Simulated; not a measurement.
# Bilayer T-CdCl2 in a field along the normal: induced dipole (PBEsol)

A gate puts a field across bilayer T-CdCl2. How large is the induced dipole, and what happens to the gap?

All values are computed: unnamed code, PBEsol, plane waves, no spin–orbit coupling; sawtooth field with a dipole correction, atoms held at their zero-field places, cell area 12.84 Å². The field is the one in the vacuum. Energy changes count from the zero-field run.

| field (V/Å) | dipole (e·Å) | energy change (meV) | gap on the path (eV) |
| --- | --- | --- | --- |
| 0.05 | 0.028 | -0.7 | 3.68 |
| 0.1 | 0.055 | -2.8 | 3.66 |
| 0.2 | ? | ? | ? |
| 0.3 | 0.166 | -24.8 | 3.42 |
| 0.4 | 0.221 | -44.1 | 3.26 |

**Fit.** A least-squares line through the shown values, as rounded, is dipole = 0.000 + 0.552 × field (V/Å); it misses them by 0.000 e·Å at most. The fit misses the rows by 0.000 e·Å on average, and their plain mean by 0.076 e·Å, so the fit does better. The slope is the electronic polarisability of the cell, α = 0.552 e·Å²/V. It also sets the energy, −αF²/2 for a sheet without a dipole of its own: -44.2 meV at 0.4 V/Å. From the weakest to the strongest field the gap on the path changes by -0.42 eV, since the field shifts the levels of one sheet against the other.

**The withheld row.** The prediction is 0.000 + 0.552 × (0.2) = 0.110 e·Å. The run gave dipole 0.110 e·Å, energy change -11.0 meV, gap on the path 3.56 eV. The miss in dipole is +0.000 e·Å, within the scatter of the fitted rows. The mean of the shown rows would have missed by -0.007 e·Å.

Ions don't move, so the lattice part of the screening is missing; semilocal functionals overestimate polarisabilities somewhat.

Measured cost of this study's runs, whether or not they are used above (CdCl2, 6 atoms, cutoff 420 eV), all on 4 threads of Arm Neoverse V1, shared host:

| run | level | k-mesh | runs | wall time |
| --- | --- | --- | --- | --- |
| relaxation of atoms | PBEsol+D3(BJ) | 6×6×1 | 1 | 5.2 s |
| SCF, states at listed k-points and DOS | PBEsol | 12×12×1 | 1 | 13 s |
| SCF and bands | PBEsol | 12×12×1 | 5 | 24 to 25 s each |
